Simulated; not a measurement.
# Angle-resolved view of bilayer T-CdCl2, part 3 of 4

Wanted: the bands by layer, the work function or ionisation potential, and valence spectra of bilayer T-CdCl2. Spin–orbit coupling is left out of the bands unless a step names it.

DFT, PBEsol, plane-wave PAW, default files, scalar-relativistic.

So far, gap on the k-mesh (eV): step 2 (relaxation) 3.69; step 3 (bands by layer) 3.69.

## Step 4: Field of 0.05 V/Å

A field of 0.05 V/Å is put across the sheets, as a gate would, with the atoms held; the dipole correction keeps the images out.

Contents of input.yaml:

```yaml
crystal:
  lattice:
    - [3.8500000002, 0.0, 0.0]
    - [-1.9250000001, 3.3341978048, 0.0]
    - [0.0, 0.0, 23.73]
  atoms:
    - { symbol: Cl, position: [0.0, 0.0, 0.675623649] }
    - { symbol: Cd, position: [0.3333333333, 0.6666666667, 0.6163664424] }
    - { symbol: Cl, position: [0.6666666667, 0.3333333333, 0.5578218146] }
    - { symbol: Cl, position: [0.3333333333, 0.6666666667, 0.4421781854] }
    - { symbol: Cd, position: [0.6666666667, 0.3333333333, 0.3836335576] }
    - { symbol: Cl, position: [0.0, 0.0, 0.324376351] }
kpoints:
  mp_grid: { grid: [12, 12, 1] }
  band_path:
    path:
      - [0.3333333333333, 0.3333333333333, 0.0]
      - [0.0, 0.0, 0.0]
      - [0.5, 0.0, 0.0]
      - [0.3333333333333, 0.3333333333333, 0.0]
    npoints: 16
scf:
  occupations: { method: fermi_dirac, width: 0.02 }
  n_extra_bands: 10
hamiltonian:
  xc: pbesol
  pseudopotentials: { kind: paw }
output:
  forces: true
  write_potential: true
  volumetric_format: []
  fatbands: true
efield:
  axis: 3
  dipole_correction: true
  amplitude: 0.05
```

Launch:

```console
> dft run input.yaml --threads 4 --pin off --max-ram 11264MiB --backend cpu --events-out ev --progress --plain --runs-dir out
```

Numbers of over 12 decimals in the logs are rounded to 6 here.

Output:

```text
[...]
Crystal: 6 atoms, lattice volume = 304.614 Å³
Basis set: ecut = 420 eV, 5971 PW (Γ), exchange–correlation on 54×54×320 points (8 copies of the dense FFT grid, shifted against one another)
Bands: 44, of which v1, the nominal top of the filled ones, is band 34 counted from 1 (33 counted from 0)
Symmetry: 6 space group operations
k-points: 19 of 144 (time reversal used)
[...]
SCF iter   1: F=—  HF=-20618.965087 eV  |F-HF|=—  |Δ(HF+E_count)|=         —  Δρ=2.23e-2  dr2=3.36e0  ethr=3.10e-3  p=0.035 e·Å  D=2.10e-2 V/Å  ΔV_dip=-0.50 eV  dr2_dipole=2.16e-4  V_vac-E_F(+/−)=6.09/5.55 eV  ⟨swp⟩=9.6  Hψ=4011  notcnv=0
efield: sawtooth ramp at fractional position 0.9500 (placed from the atoms, in the widest stretch of the axis that holds none; the zero of the levels goes with the place), width 0.1000; the density the first Hamiltonian is built on has a dipole p = 0.035 e·Å; the dipole correction subtracts the counter field D = 2.10e-2 V/Å, which shifts the + side's vacuum level by -0.50 eV against the − side's; the planar-averaged density in the ramp window peaks in size at 9.7e-8 e/Å³
[...]
SCF iter   2: F=—  HF=-20617.915530 eV  |F-HF|=—  |Δ(HF+E_count)|=    1.05e0  Δρ=1.03e-2  dr2=2.68e-1  ethr=3.10e-3  p=0.029 e·Å  D=1.74e-2 V/Å  ΔV_dip=-0.41 eV  dr2_dipole=1.45e-6  V_vac-E_F(+/−)=6.28/5.65 eV  ⟨swp⟩=3.7  Hψ=1604  notcnv=0  defer=91
[...]
SCF iter   8: F=-20617.841396 eV  HF=-20617.841396 eV  |F-HF|=5.76e-8  |Δ(HF+E_count)|=   3.67e-7  Δρ=5.16e-6  dr2=6.37e-8  ethr=1.47e-10  p=0.028 e·Å  D=1.64e-2 V/Å  ΔV_dip=-0.39 eV  dr2_dipole=4.87e-12  V_vac-E_F(+/−)=6.32/5.67 eV  ⟨swp⟩=26.3  Hψ=7524  notcnv=0
SCF 1 converged in 8 iterations: F = -20617.841396 eV  dr2 = 6.37e-8
[...]
efield: sawtooth ramp at fractional position 0.9500 (kept from the solve that this one continues, or follows in the run), width 0.1000; the density the first Hamiltonian is built on has a dipole p = 0.028 e·Å; the dipole correction subtracts the counter field D = 1.64e-2 V/Å, which shifts the + side's vacuum level by -0.39 eV against the − side's; the planar-averaged density in the ramp window peaks in size at 8.9e-8 e/Å³
SCF converged after 8 iterations
Free energy (F): -20617.841396 eV
[...]
Internal energy: -20617.841396 eV  (E = F + TS)
E sigma→0 (E₀):  -20617.841396 eV
Fermi energy:    -0.282898 eV
Dipole field:    D = 0.016387 V/Å  (p = 0.027585 e·Å, saw-weighted, corrected)
Work function:   not extracted (applied field tilts the vacuum); planar V_es + V_field profile in the machine report
Levels:          The Fermi level and band energies are counted from a zero that moves with the ramp; work functions are not
[...]
--- Forces (eV/Å), atoms counted from 1 ---
  atom   1  Cl    -0.00000000     0.00000000     0.03350382
  atom   2  Cd     0.00000000     0.00000000     0.09489395
  atom   3  Cl     0.00000000    -0.00000000     0.00965602
  atom   4  Cl    -0.00000000     0.00000000    -0.03456093
  atom   5  Cd    -0.00000000    -0.00000000    -0.04519184
  atom   6  Cl     0.00000000    -0.00000000    -0.05830772
  max |Σ_I F_I| component: 6.70e-6 eV/Å
--- Band table (eV; the first three rows and the last of 19) ---
  k-point 0: bands = [... 30 lower, -2.3165, -2.3165, -2.1999, -2.1999, 1.5209, 2.1713, 3.8016, 3.9374, ... 6 higher]
  k-point 1: bands = [... 30 lower, -2.4161, -2.3319, -2.3271, -2.2035, 1.7491, 2.3123, 4.0384, 4.1808, ... 6 higher]
  k-point 2: bands = [... 30 lower, -2.6981, -2.3493, -2.3253, -2.2073, 2.2613, 2.6148, 4.5391, 4.7436, ... 6 higher]
  k-point 18: bands = [... 30 lower, -2.6172, -2.5287, -2.4565, -2.3678, 3.2035, 3.2878, 6.1182, 6.3055, ... 6 higher]
```

The job ended after 24 s (4 threads of Arm Neoverse V1, shared host; peak memory 0.77 GiB; 93 s of CPU time).

This step gave:

```
free energy                         : -20617.8414 eV
Fermi energy                        : -0.2829 eV
symmetry operations                 : 6
gap on the k-mesh                   : 3.684 eV
gap on the path                     : 3.679 eV
least direct gap on the path        : 3.721 eV
valence top on path                 : 0.005 eV
dipole of the cell along the normal : 0.028 e*A
```

The electronic bands at the labelled points (eV, zero at the valence-band maximum; v1 is the highest filled band, c1 the lowest empty one):

```tsv
point	v4	v3	v2	v1	c1
K	-0.45	-0.37	-0.29	-0.20	5.37
halfway	-0.54	-0.46	-0.28	0.00	5.06
Γ	-0.15	-0.15	-0.04	-0.04	3.68
halfway	-0.65	-0.21	-0.11	-0.04	4.85
M	-0.44	-0.23	-0.03	-0.02	4.60
halfway	-0.46	-0.43	-0.19	-0.06	5.00
K	-0.45	-0.37	-0.29	-0.20	5.37
```

Side by side:

```tsv
quantity	this run	base run	difference
gap on the k-mesh (eV)	3.6837	3.6907	-0.00699
```

On this path the gap is indirect, 3.68 eV, with the valence top between K and Γ and the conduction bottom at Γ. The least direct gap is 3.72 eV.

## Step 5: Field of 0.1 V/Å

A field of 0.1 V/Å is put across the sheets, as a gate would, with the atoms held; the dipole correction keeps the images out.

input.yaml, as its differences from that of step 4:

```diff
@@ -35,2 +35,2 @@
   dipole_correction: true
-  amplitude: 0.05
+  amplitude: 0.1
```

Output:

```text
[...]
Crystal: 6 atoms, lattice volume = 304.614 Å³
Basis set: ecut = 420 eV, 5971 PW (Γ), exchange–correlation on 54×54×320 points (8 copies of the dense FFT grid, shifted against one another)
Bands: 44, of which v1, the nominal top of the filled ones, is band 34 counted from 1 (33 counted from 0)
Symmetry: 6 space group operations
k-points: 19 of 144 (time reversal used)
[...]
SCF iter   1: F=—  HF=-20618.967671 eV  |F-HF|=—  |Δ(HF+E_count)|=         —  Δρ=2.23e-2  dr2=3.36e0  ethr=3.10e-3  p=0.071 e·Å  D=4.19e-2 V/Å  ΔV_dip=-0.99 eV  dr2_dipole=8.70e-4  V_vac-E_F(+/−)=6.34/5.26 eV  ⟨swp⟩=9.5  Hψ=3993  notcnv=0
[...]
SCF iter   8: F=-20617.843464 eV  HF=-20617.843464 eV  |F-HF|=5.66e-8  |Δ(HF+E_count)|=   4.20e-7  Δρ=5.30e-6  dr2=6.80e-8  ethr=1.47e-10  p=0.055 e·Å  D=3.28e-2 V/Å  ΔV_dip=-0.78 eV  dr2_dipole=8.87e-14  V_vac-E_F(+/−)=6.63/5.33 eV  ⟨swp⟩=26.2  Hψ=7567  notcnv=0
SCF 1 converged in 8 iterations: F = -20617.843464 eV  dr2 = 6.80e-8
[...]
SCF converged after 8 iterations
Free energy (F): -20617.843464 eV
[...]
Internal energy: -20617.843464 eV  (E = F + TS)
E sigma→0 (E₀):  -20617.843464 eV
Fermi energy:    -0.279764 eV
Dipole field:    D = 0.032770 V/Å  (p = 0.055166 e·Å, saw-weighted, corrected)
Work function:   not extracted (applied field tilts the vacuum); planar V_es + V_field profile in the machine report
[...]
--- Forces (eV/Å), atoms counted from 1 ---
  atom   1  Cl    -0.00000000     0.00000000     0.02133379
  atom   2  Cd     0.00000000    -0.00000000     0.11974213
  atom   3  Cl     0.00000000    -0.00000000    -0.00298776
  atom   4  Cl    -0.00000000     0.00000000    -0.04681072
  atom   5  Cd    -0.00000000     0.00000000    -0.02035241
  atom   6  Cl     0.00000000    -0.00000000    -0.07093680
  max |Σ_I F_I| component: 1.18e-5 eV/Å
--- Band table (eV; the first three rows and the last of 19) ---
  k-point 0: bands = [... 30 lower, -2.3516, -2.3516, -2.1630, -2.1630, 1.5119, 2.1791, 3.7694, 3.9690, ... 6 higher]
  k-point 1: bands = [... 30 lower, -2.4223, -2.3608, -2.3004, -2.1682, 1.7389, 2.3214, 4.0064, 4.2119, ... 6 higher]
  k-point 2: bands = [... 30 lower, -2.6701, -2.3800, -2.3191, -2.1755, 2.2458, 2.6293, 4.5113, 4.7685, ... 6 higher]
  k-point 18: bands = [... 30 lower, -2.6408, -2.5644, -2.4200, -2.3439, 3.1612, 3.3296, 6.1093, 6.2659, ... 6 higher]
```

Run time: 24 s. Hardware: 4 threads; peak memory 0.76 GiB.

This step gave:

```yaml
free_energy: -20617.8435 eV
fermi_energy: -0.2798 eV
gap_on_the_k_mesh: 3.663 eV
gap_on_the_path: 3.660 eV
least_direct_gap_on_the_path: 3.675 eV
valence_top_on_path: 0.0035 eV
dipole_of_the_cell_along_the_normal: 0.055 e*A
```

The electronic bands at the labelled points (eV, zero at the valence-band maximum; v1 is the highest filled band, c1 the lowest empty one):

```tsv
point	v4	v3	v2	v1	c1
K	-0.49	-0.41	-0.27	-0.19	5.31
halfway	-0.56	-0.50	-0.26	-0.01	5.00
Γ	-0.20	-0.20	-0.01	-0.01	3.66
halfway	-0.66	-0.25	-0.11	-0.03	4.81
M	-0.47	-0.27	-0.02	-0.02	4.58
halfway	-0.50	-0.45	-0.18	-0.06	4.97
K	-0.49	-0.41	-0.27	-0.19	5.31
```

Side by side:

```tsv
quantity	this run	base run	difference
gap on the k-mesh (eV)	3.6634	3.6907	-0.0274
```

For the gap on the k-mesh, step 4 gave 3.68 eV; this run, with field along the normal (V/Å) 0.1, gives 3.66 eV.

## Step 6: Field of 0.2 V/Å

A field of 0.2 V/Å is put across the sheets, as a gate would, with the atoms held; the dipole correction keeps the images out.

input.yaml, as its differences from that of step 5:

```diff
@@ -35,2 +35,2 @@
   dipole_correction: true
-  amplitude: 0.1
+  amplitude: 0.2
```

Output:

```text
[...]
Crystal: 6 atoms, lattice volume = 304.614 Å³
Basis set: ecut = 420 eV, 5971 PW (Γ), exchange–correlation on 54×54×320 points (8 copies of the dense FFT grid, shifted against one another)
Bands: 44, of which v1, the nominal top of the filled ones, is band 34 counted from 1 (33 counted from 0)
Symmetry: 6 space group operations
k-points: 19 of 144 (time reversal used)
[...]
SCF iter   1: F=—  HF=-20618.977757 eV  |F-HF|=—  |Δ(HF+E_count)|=         —  Δρ=2.23e-2  dr2=3.36e0  ethr=3.10e-3  p=0.141 e·Å  D=8.38e-2 V/Å  ΔV_dip=-1.99 eV  dr2_dipole=3.49e-3  V_vac-E_F(+/−)=6.85/4.69 eV  ⟨swp⟩=9.8  Hψ=4068  notcnv=0
[...]
SCF iter   8: F=-20617.851739 eV  HF=-20617.851739 eV  |F-HF|=5.57e-8  |Δ(HF+E_count)|=   5.38e-7  Δρ=5.42e-6  dr2=7.30e-8  ethr=1.47e-10  p=0.110 e·Å  D=6.55e-2 V/Å  ΔV_dip=-1.56 eV  dr2_dipole=5.94e-11  V_vac-E_F(+/−)=7.23/4.64 eV  ⟨swp⟩=28.1  Hψ=7644  notcnv=0
SCF 1 converged in 8 iterations: F = -20617.851739 eV  dr2 = 7.30e-8
[...]
SCF converged after 8 iterations
Free energy (F): -20617.851739 eV
[...]
Internal energy: -20617.851739 eV  (E = F + TS)
E sigma→0 (E₀):  -20617.851739 eV
Fermi energy:    -0.267751 eV
Dipole field:    D = 0.065541 V/Å  (p = 0.110332 e·Å, saw-weighted, corrected)
Work function:   not extracted (applied field tilts the vacuum); planar V_es + V_field profile in the machine report
[...]
--- Forces (eV/Å), atoms counted from 1 ---
  atom   1  Cl    -0.00000000     0.00000000    -0.00254929
  atom   2  Cd     0.00000000    -0.00000000     0.16944170
  atom   3  Cl     0.00000000    -0.00000000    -0.02866093
  atom   4  Cl    -0.00000000     0.00000000    -0.07089862
  atom   5  Cd     0.00000000    -0.00000000     0.02928575
  atom   6  Cl     0.00000000    -0.00000000    -0.09663698
  max |Σ_I F_I| component: 1.84e-5 eV/Å
--- Band table (eV; the first three rows and the last of 19) ---
  k-point 0: bands = [... 30 lower, -2.4281, -2.4281, -2.0788, -2.0788, 1.4780, 2.2084, 3.6908, 4.0452, ... 6 higher]
  k-point 1: bands = [... 30 lower, -2.4366, -2.4106, -2.2224, -2.0854, 1.7008, 2.3552, 3.9264, 4.2877, ... 6 higher]
  k-point 2: bands = [... 30 lower, -2.5953, -2.4541, -2.2951, -2.0965, 2.1932, 2.6783, 4.4289, 4.8354, ... 6 higher]
  k-point 18: bands = [... 30 lower, -2.7109, -2.6346, -2.3465, -2.2730, 3.0761, 3.4129, 6.0760, 6.1845, ... 6 higher]
```

Wall time 24 s (4 threads); peak memory 0.76 GiB; 94 s of CPU time.

Numbers from this step:

- free energy: -20617.8517 eV
- Fermi energy: -0.2678 eV
- gap on the k-mesh: 3.557 eV
- gap on the path: 3.557 eV
- least direct gap on the path: 3.557 eV
- valence top on path: 0 eV
- dipole of the cell along the normal: 0.11 e*A

The electronic bands at the labelled points (eV, zero at the valence-band maximum; v1 is the highest filled band, c1 the lowest empty one):

```tsv
point	v4	v3	v2	v1	c1
K	-0.63	-0.56	-0.27	-0.19	5.16
halfway	-0.65	-0.62	-0.27	-0.04	4.85
Γ	-0.35	-0.35	0.00	0.00	3.56
halfway	-0.70	-0.39	-0.16	-0.02	4.66
M	-0.58	-0.41	-0.05	-0.02	4.46
halfway	-0.64	-0.56	-0.21	-0.08	4.84
K	-0.63	-0.56	-0.27	-0.19	5.16
```

The two runs compared:

```tsv
quantity	this run	base run	difference
gap on the k-mesh (eV)	3.5568	3.6907	-0.134
```

One result that differs is the gap on the k-mesh, 3.56 eV against 3.69 eV.

(Continued in part 4 of 4.)

[Logs are printed without paths, hosts, clocks, repeated set-up lines and the standing remarks that a program may print on its own settings, such as how far it seeks lower states.]

[Hosts, paths, dates, database ids (printed as entryN), source tags and the programs' standing remarks are cut or masked in the printed files.]

[Maps of the electrostatic potential energy from the program leave out the sawtooth potential of an applied field or a dipole correction, so their vacuum need not be flat; work functions include it.]
